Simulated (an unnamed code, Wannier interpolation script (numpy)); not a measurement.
**MnPd: Hall response under strain**

Aim: follow the Hall conductivities of MnPd as the cell is strained.

Calculated with the unnamed code; PBE, plane waves, spinors with spin–orbit coupling; Wannier interpolation.

## 1. The starting structure

It takes space group Pm-3m (No. 221, cubic). Conventional cell: a = 3.110 Å, b = 3.110 Å, c = 3.110 Å, α = 90.00°, β = 90.00°, γ = 90.00°. Mn has 8 Pd at 2.69 Å nearest. Nearest to Pd lie 8 Mn at 2.69 Å. Farther neighbours are not listed.

The cell is taken from the Materials Project. The cell comes from a database of computed structures and need not be a phase that has been made.

## 2. SCF on spinors, the unnamed code

Anomalous and spin Hall currents need spin–orbit coupling here, so the states are spinors from the start. The run fixes the density and the energy scale for the windows of the Wannier step. With the coupling on, the direction of the moments lowers the symmetry and decides which components may be finite. A path through the zone is solved too, as a test for the model.

Starting order: parallel moments, majority spin along (0.00, 0.00, 1.00).

The input, input.yaml:

```yaml
crystal:
  lattice:
    - [3.11012508, 0.0, 0.0]
    - [0.0, 3.11012508, 0.0]
    - [0.0, 0.0, 3.11012508]
  atoms:
    - { symbol: Mn, position: [0.0, 0.0, 0.0], spin: 3.5, spin_axis: [0.0, 0.0, 1.0] }
    - { symbol: Pd, position: [0.5, 0.5, 0.5] }
kpoints:
  mp_grid: { grid: [7, 7, 7] }
  band_path:
    path:
      - [0.0, 0.0, 0.0]
      - [0.0, 0.5, 0.0]
      - [0.5, 0.5, 0.0]
      - [0.0, 0.0, 0.0]
      - [0.5, 0.5, 0.5]
      - [0.0, 0.5, 0.0]
    npoints: 15
scf:
  occupations: { method: fermi_dirac, width: 0.05 }
  n_extra_bands: 21
  max_iter: 120
hamiltonian:
  xc: pbe
  pseudopotentials: { kind: nc_fr }
magnetization:
  noncollinear: true
  spin_orbit: true
basis:
  ecutwfc: 1040.0
output:
  write_bands: true
  eigenvalues: true
checkpoint:
  write: ck
```

Command:

```sh
dft run input.yaml --threads 2 --pin off --max-ram 5120MiB --backend cpu --events-out ev --progress --plain --runs-dir out
```

Numbers of over 12 decimals in the logs are rounded to 6 here.

The program printed:

```text
Warning: basis.ecutwfc = 1040 eV is below the records' recommended 1306.14654 eV, and the density's cutoff is lower with it unless basis.ecutrho_ratio is high enough to keep the records' density cutoff: compare with a run at a higher cutoff
scf.n_extra_bands = 21 over 33 filled bands (N_el = 33.0): the run solves 54 bands
Engine: dft, aarch64-unknown-linux-gnu
Pseudopotentials: kind: nc_fr
[...]
k-point 0: bands = [... 29 lower, 15.4709, 16.3594, 16.4306, 16.4939, 18.6702, 18.6705, 19.7279, 19.7641, ... 17 higher]
  k-point 1: bands = [... 29 lower, 15.5330, 16.0309, 16.1631, 16.3006, 18.4898, 18.7066, 19.3710, 19.4475, ... 17 higher]
  k-point 2: bands = [... 29 lower, 15.3562, 15.4855, 15.7219, 15.9458, 18.0476, 18.5583, 18.7625, 18.8418, ... 17 higher]
  k-point 39: bands = [... 29 lower, 15.6874, 15.7033, 16.3081, 17.0812, 17.1167, 19.9269, 19.9283, 21.6221, ... 17 higher]
[key lines of the parts left out:]
SCF converged after 13 iterations
Magnetization: |M| = 4.5306 μB,  M = (+0.0000, -0.0000, +4.5306) μB
Free energy (F): -6650.347555 eV
Fermi energy:    17.468984 eV
```

Elapsed: 78 s, on 2 threads of Arm Neoverse V1, shared host; peak memory 0.67 GiB.

Numbers from this step:

```
Fermi energy  : 17.47 eV
magnetization : 4.531 μB
```

The run ends ferromagnetic, in the typed pattern.

The cutoff lies under the one recommended for these potentials, to save time; total energies need not be converged at it.

## 3. Wannier functions

The dense sums are done on a tight-binding model made from this coarse mesh. The frozen window covers the Fermi energy, where the model has to be best; the outer window reaches high to give the trial orbitals states to project on.

Trial orbitals: Mn 4s, Mn 4p, Mn 3d, Pd 5s, Pd 5p and Pd 4d (36 spinor functions). The windows are counted from the Fermi energy of the run before: outer to 40.8 eV above it, frozen to 3.0 eV.

input.yaml, the sections that differ from step 2:

```yaml
kpoints:
  mp_grid: { grid: [7, 7, 7] }
checkpoint:
  read: ck
  post_process_only: true
output:
  wannier:
    kmesh: [5, 5, 5]
    projections:
      - { species: Mn, l: s, shell: 4 }
      - { species: Mn, l: p, shell: 4 }
      - { species: Mn, l: d, shell: 3 }
      - { species: Pd, l: s, shell: 5 }
      - { species: Pd, l: p, shell: 5 }
      - { species: Pd, l: d, shell: 4 }
    seedname: w
    disentanglement:
      window: [9.13, 58.3]
      frozen_window: [9.13, 20.47]
      conv_tol: 1.0e-07
      mix: 1.0
    minimise: true
    conv_tol: 1.0e-05
    max_iter: 1500
    write_tb: true
    ahc: { kmesh: [15, 15, 15], sigma_tolerance_s_per_cm: 25.0 }
# crystal, scf, hamiltonian, magnetization, basis: as in step 2
```

The program printed:

```text
[...]
Mn: the file doesn't list 4p, so it is added from the neutral free atom
Pd: the file doesn't list 5s, so it is added from the neutral free atom
Pd: the file doesn't list 5p, so it is added from the neutral free atom
[...]
Crystal: 2 atoms, lattice volume = 30.084 Å³
Basis set: ecut = 1040 eV, 2301 PW (Γ)
Bands: 54, of which v1, the nominal top of the filled ones, is band 33 counted from 1 (32 counted from 0)
[...]
k-point 2: bands = [... 29 lower, 15.3562, 15.4855, 15.7219, 15.9458, 18.0476, 18.5583, 18.7625, 18.8418, ... 17 higher]
  k-point 39: bands = [... 29 lower, 15.6874, 15.7033, 16.3081, 17.0812, 17.1167, 19.9269, 19.9283, 21.6221, ... 17 higher]
Wannier search: line search 1 of at most 1500: gauge-dependent spread (as the search counts it) 16.1234327 Å², largest recent change 8.0e0 Å² and fall left 1.0e-1 Å² against conv_tol 1.0e-5 Å², 0 stops escaped
[key lines of the parts left out:]
Magnetization: |M| = 4.5306 μB,  M = (-0.0000, +0.0000, +4.5306) μB
Free energy (F): -6650.347555 eV
Fermi energy:    17.468984 eV
```

Wall time 3.8 min (2 threads); peak memory 1.7 GiB.

Numbers from this step:

```
gauge-invariant spread                         : 25.06 Å²
total spread                                   : 30.77 Å²
line searches of the spread                    : 36
subspace iterations                            : 42
mean miss of frozen states between mesh points : 0.002802 eV
```

The run warns that some states missed the solver's threshold; the test on the path below shows whether that reached the model.

## 4. Berry-phase sums

Now the model is summed over the zone. Several meshes show the convergence; the finer ones use the symmetry of the state to skip equivalent points.

A script picks the subspace from the projections, lowers the spread by a short descent, and takes spin and orbital operators from the orthonormalised projections. Pairs of states closer than 0.02 eV are damped in the spin and orbital sums (the key broadening serves the optics alone). Meshes are rounded to multiples of the Wannier mesh, and the results are averaged over the point group, which imposes its zeros and equalities. The tops of the windows are set anew from the energies on the Wannier mesh. Vectors are given as (σ_yz, σ_zx, σ_xy). The axis is that of the majority spin, which the programs print as a positive magnetization (up less down electrons); the magnetic moment of electrons points against their spin, so papers that count along it give the other sign.

The input, berry.in:

```
seed = w
model = projections
fermi_energy = 17.46898
temperature = 100
threads = 2
electrons = 17
moments = 0.000 -0.000 3.740  0.000 -0.000 0.417
meshes = 15 15 15  35 35 35  50 50 50
reduce_mesh = true
outer_window = 9.13 57.96
frozen_window = 9.13 20.47
subspace_iterations = 15
spread_steps = 150
start = atomic
broadening = 0.1
plane = -0.5 -0.5 -0.0  1 0 0  0 1 0
plane_points = 61
node_window = 0.2
node_mesh = 14
tight_binding_limit = true
bands_file = bands.tsv
path = 0 0 0  0 0.5 0  0.5 0.5 0  0 0 0  0.5 0.5 0.5  0 0.5 0
check_window = 1.5
```

Command:

```sh
python berry.py berry.in
```

The program printed:

```text
Wannier interpolation of Berry-phase quantities

 bands 86, functions 36, k-points 125 (5 5 5), neighbours 6
 states in the outer window: 63 to 69; frozen: 20 to 24
 subspace: Omega_I = 25.1412 A^2 after 15 iterations; least singular value of the projections 5.07e-02; spread descent 47 steps; share on the trial orbitals 0.9896
 total spread 40.9879 A^2
   n      centre (A)                     spread (A^2)
   1    0.0000    0.0000    0.0000     1.4588
   2    0.0000    0.0000    0.0000     1.4142
   3    0.0000    0.0000    0.0000     1.7460
   4    0.0000    0.0000    0.0000     1.8281
   5    0.0000    0.0000    0.0000     1.7461
   6    0.0000    0.0000    0.0000     1.8284
[...]
sums are averaged over 16 operations of the point group (8 with time reversal)
 Fermi level of the model for 17 electrons at 100 K: 17.3616 eV (-107 meV from the typed one)

 bands on the path within 1.5 eV of the Fermi level: miss against the run's own, r.m.s. 17.4 meV, largest 75 meV (781 levels)
 model ready after 36 s

 anomalous Hall conductivity at the Fermi level (S/cm)
   mesh            T = 0: yz          zx          xy    |  T: yz          zx          xy       seconds   points summed
   15   15   15          0.0         0.0        27.8  |         0.0         0.0       266.5      11.4      3375
   35   35   35          0.0         0.0      -252.5  |         0.0         0.0      -151.8      17.9      5000
   50   50   50          0.0         0.0       -40.1  |         0.0         0.0       -87.5      41.4     15750
 mesh 15 15 15: spin Hall z:xy x:yz y:zx     136.4    1544.2    1026.0; orbital     191.6     447.3     828.0; Nernst   0.000   0.000  -5.425
 mesh 35 35 35: spin Hall z:xy x:yz y:zx      30.1     886.4     886.5; orbital      89.9     283.4     353.0; Nernst   0.000   0.000  -0.820
 mesh 50 50 50: spin Hall z:xy x:yz y:zx      57.4     914.4     906.2; orbital     190.9     290.2     391.8; Nernst   0.000   0.000  -2.538
 without the off-diagonal position elements, mesh 35 35 35, at T:         0.0         0.0      -147.4
 largest part removed by the averaging on the shifted mesh 15 15 15 (noise of model and mesh): ahc 197, shc 609, ohc 242

 at the Fermi level, T = 100 K: states below 16.991, density of states 0.880 /eV a cell
 anomalous Nernst conductivity yz zx xy (A/(m K)):     0.000     0.000    -2.538
 plasma energies xx yy zz (eV):    6.197    6.197    6.008
 spin moment of the model (muB):    0.000    0.000    4.470
 orbital moment about the atoms (muB):   0.0000   0.0000   0.0417
 spin Hall conductivity ((hbar/e) S/cm); rows current, columns field
   x         0.0        0.0        0.0
             0.0        0.0      914.4
             0.0     -906.2        0.0
   y         0.0        0.0     -914.4
             0.0        0.0        0.0
           906.2        0.0        0.0
   z         0.0       57.4        0.0
           -57.4        0.0        0.0
             0.0        0.0        0.0
 orbital (atom-centred) Hall conductivity ((hbar/e) S/cm); rows current, columns field
   x         0.0        0.0        0.0
             0.0        0.0      290.2
             0.0     -391.8        0.0
   y         0.0        0.0     -290.2
             0.0        0.0        0.0
           391.8        0.0        0.0
   z         0.0      190.9        0.0
          -190.9        0.0        0.0
             0.0        0.0        0.0
[...]
curvature map on 61 x 61 points: largest |Omega| x y z (A^2)        0.0        0.0       12.4

 touching points of neighbouring bands within 0.2 eV: 35 found (14 s; the search isn't exhaustive)
    k (fractional)              lower band  E-EF (eV)  Chern number
   0.4371  -0.0620   0.0000       18       0.172 line or unresolved
  -0.0620   0.4371   0.0000       18       0.172 line or unresolved
   0.0000  -0.4910   0.4267       16      -0.181       -1
  -0.4910   0.0000   0.4267       16      -0.181       -1
   0.5000   0.0517   0.1856       18      -0.173 line or unresolved
   0.0517   0.5000   0.1856       18      -0.173 line or unresolved
  -0.2096   0.0255  -0.5000       18      -0.193 line or unresolved
   0.0255  -0.2096  -0.5000       18      -0.193 line or unresolved
   0.1464   0.0961   0.5000       18      -0.139 line or unresolved
   0.0961   0.1464   0.5000       18      -0.139 line or unresolved
   0.0909   0.4478   0.0000       18       0.087 line or unresolved
   0.4478   0.0909   0.0000       18       0.087 line or unresolved
  -0.4087  -0.4905   0.0000       18       0.048 line or unresolved
  -0.4905  -0.4087   0.0000       18       0.048 line or unresolved
   0.0517   0.5000  -0.1856       18      -0.173 line or unresolved
   0.5000   0.0517  -0.1856       18      -0.173 line or unresolved
  -0.0517   0.5000   0.1856       18      -0.173 line or unresolved
   0.5000  -0.0517   0.1856       18      -0.173 line or unresolved
   0.0558   0.4351   0.0000       18       0.188 line or unresolved
   0.4351   0.0558   0.0000       18       0.188 line or unresolved
   0.0941   0.4576   0.3661       17       0.099 line or unresolved
   0.4576   0.0941   0.3661       17       0.099 line or unresolved
  -0.0634   0.1776   0.5000       18      -0.162 line or unresolved
   0.1776  -0.0634   0.5000       18      -0.162 line or unresolved
  -0.4998  -0.5000   0.0245       17       0.130 line or unresolved
  -0.1367   0.1060  -0.5000       18      -0.135 line or unresolved
   0.1060  -0.1367  -0.5000       18      -0.135 line or unresolved
   0.2102   0.0246   0.5000       18      -0.193 line or unresolved
   0.0246   0.2102   0.5000       18      -0.193 line or unresolved
   0.4576  -0.0941   0.3661       17       0.099 line or unresolved
  -0.0941   0.4576   0.3661       17       0.099 line or unresolved
   0.5000   0.5000  -0.1350       17       0.103       -1
   0.5000  -0.0517  -0.1856       18      -0.173 line or unresolved
  -0.0517   0.5000  -0.1856       18      -0.173 line or unresolved
   0.5000  -0.5000   0.1350       17       0.103       +1

 done after 145 s
```

It took 2.4 min on 2 threads; peak memory 0.57 GiB; 4 min of CPU time.

Counting electrons on the dense mesh moves the Fermi energy by -107 meV from the typed one; the mesh and smearing of the self-consistent run and the miss of the model all enter. All sums of the script use the moved value.

The model follows the run's bands within 1.5 eV of the Fermi energy to 17 meV r.m.s. and 75 meV at worst, inside the 50 and 400 meV that were set as limits.

On the meshes from coarse to fine the Hall conductivity along the spin axis at 100 K reads 267, -152 and -88 S/cm. The last step changes it by about 73 %, so the sum is not converged.

On the meshes from coarse to fine the spin Hall component z:xy at 100 K reads 136, 30 and 57 (hbar/e) S/cm. The last step changes it by about 48 %, so the sum is not converged.

T = 100 K, mesh [50, 50, 50]. Table of anomalous Hall conductivity, xy by shift of the Fermi energy, zero at the neutral filling:

shift of the Fermi energy (eV), anomalous Hall conductivity, xy (S/cm) and a bar from the least value:
```
    -1.50       -490 ##############
    -1.40       -821 ######
    -1.30       -630 ##########
    -1.20       -648 ##########
    -1.10       -489 ##############
    -1.00       -538 #############
    -0.90       -472 ##############
    -0.80       -359 #################
    -0.65       -384 #################
    -0.55       -674 #########
    -0.45       -539 #############
    -0.35      -1050 
    -0.25       -490 ##############
    -0.15         37 ###########################
    -0.05       -147 ######################
     0.00        -88 ########################
     0.05         61 ############################
     0.15       -136 #######################
     0.25        -60 #########################
     0.35       -180 ######################
     0.45       -682 #########
     0.55       -579 ############
     0.65         23 ###########################
     0.80        158 ##############################
     0.90       -442 ###############
     1.00       -112 #######################
     1.10       -772 #######
     1.20         25 ###########################
     1.30        -10 ##########################
     1.40       -458 ###############
     1.50       -425 ################
```

T = 100 K, mesh [50, 50, 50]. The spin Hall conductivity, z:xy by shift of the Fermi energy, zero at the neutral filling:

```
shift of the Fermi energy (eV)  spin Hall conductivity, z:xy ((hbar/e) S/cm)
                         -1.50                                           410
                         -1.40                                           524
                         -1.30                                           628
                         -1.20                                           605
                         -1.10                                           593
                         -1.00                                           613
                         -0.90                                           537
                         -0.80                                           384
                         -0.65                                           102
                         -0.55                                         -94.4
                         -0.45                                           -55
                         -0.35                                          -160
                         -0.25                                         -88.2
                         -0.15                                          81.8
                         -0.05                                            41
                          0.00                                          57.4
                          0.05                                          58.1
                          0.15                                           108
                          0.25                                          70.5
                          0.35                                          76.8
                          0.45                                          20.5
                          0.55                                             1
                          0.65                                          63.9
                          0.80                                         -83.2
                          0.90                                         -39.7
                          1.00                                          -366
                          1.10                                          -224
                          1.20                                            45
                          1.30                                         -90.3
                          1.40                                          -129
                          1.50                                          -120
```

## 5. SCF on spinors, the unnamed code

The cell is changed (volume strain +0.060, counted from the unstrained cell), and the chain is run anew.

Starting order: parallel moments, majority spin along (0.00, 0.00, 1.00).

The cell differs from the one that the last finished run ended in (a 3.110 → 3.171 Å, b 3.110 → 3.171 Å, c 3.110 → 3.171 Å).

input.yaml, the sections that differ from step 3:

```yaml
crystal:
  lattice:
    - [3.17112341, 0.0, 0.0]
    - [0.0, 3.17112341, 0.0]
    - [0.0, 0.0, 3.17112341]
  atoms:
    - { symbol: Mn, position: [0.0, 0.0, 0.0], spin: 3.5, spin_axis: [0.0, 0.0, 1.0] }
    - { symbol: Pd, position: [0.5, 0.5, 0.5] }
kpoints:
  mp_grid: { grid: [7, 7, 7] }
  band_path:
    path:
      - [0.0, 0.0, 0.0]
      - [0.0, 0.5, 0.0]
      - [0.5, 0.5, 0.0]
      - [0.0, 0.0, 0.0]
      - [0.5, 0.5, 0.5]
      - [0.0, 0.5, 0.0]
    npoints: 15
output:
  write_bands: true
  eigenvalues: true
checkpoint:
  write: ck
# scf, hamiltonian, magnetization, basis: as in step 3
```

Command:

```sh
dft run input.yaml --threads 2 --pin off --max-ram 5120MiB --backend cpu --events-out ev --progress --plain --runs-dir out
```

The program printed:

```text
[...]
Crystal: 2 atoms, lattice volume = 31.889 Å³
Basis set: ecut = 1040 eV, 2469 PW (Γ)
Bands: 54, of which v1, the nominal top of the filled ones, is band 33 counted from 1 (32 counted from 0)
Symmetry: 8 space group operations + 8 with time reversal
[...]
k-points: 40 of 343 (time reversal used)
[...]
k-point 0: bands = [... 29 lower, 14.2438, 15.0411, 15.1165, 15.1812, 17.4411, 17.4413, 18.4246, 18.4597, ... 17 higher]
  k-point 1: bands = [... 29 lower, 14.2975, 14.7435, 14.8820, 15.0003, 17.2842, 17.4732, 18.1031, 18.1765, ... 17 higher]
  k-point 2: bands = [... 29 lower, 14.1206, 14.2703, 14.4630, 14.6794, 16.8969, 17.2970, 17.5519, 17.6281, ... 17 higher]
  k-point 39: bands = [... 29 lower, 14.5306, 14.5431, 15.2394, 15.9389, 15.9719, 18.6332, 18.6347, 20.1156, ... 17 higher]
[key lines of the parts left out:]
SCF converged after 13 iterations
Magnetization: |M| = 4.5433 μB,  M = (+0.0000, -0.0000, +4.5433) μB
Free energy (F): -6650.331755 eV
Fermi energy:    16.239585 eV
```

The job ended after 76 s (2 threads; peak memory 0.69 GiB; 2.5 min of CPU time).

Numbers from this step:

```
Fermi energy  : 16.24 eV
magnetization : 4.543 μB
```

The run ends ferromagnetic, in the typed pattern.

[end of part 1 of 2]

[Logs and program files are shortened in this print: banners, set-up blocks, solver, clock and traceback lines can be left out without a mark of their own.]

[Logs are printed without paths, hosts, clocks, repeated set-up lines and the standing remarks that a program may print on its own settings, such as how far it seeks lower states.]

[Hosts, paths, dates, database ids (printed as entryN), source tags and the programs' standing remarks are cut or masked in the printed files.]

[Where a cell is said to come from a database of computed structures, the database is the Materials Project.]

[Lattice constants of own cells that a recipe calls measured were typed without a cited source.]
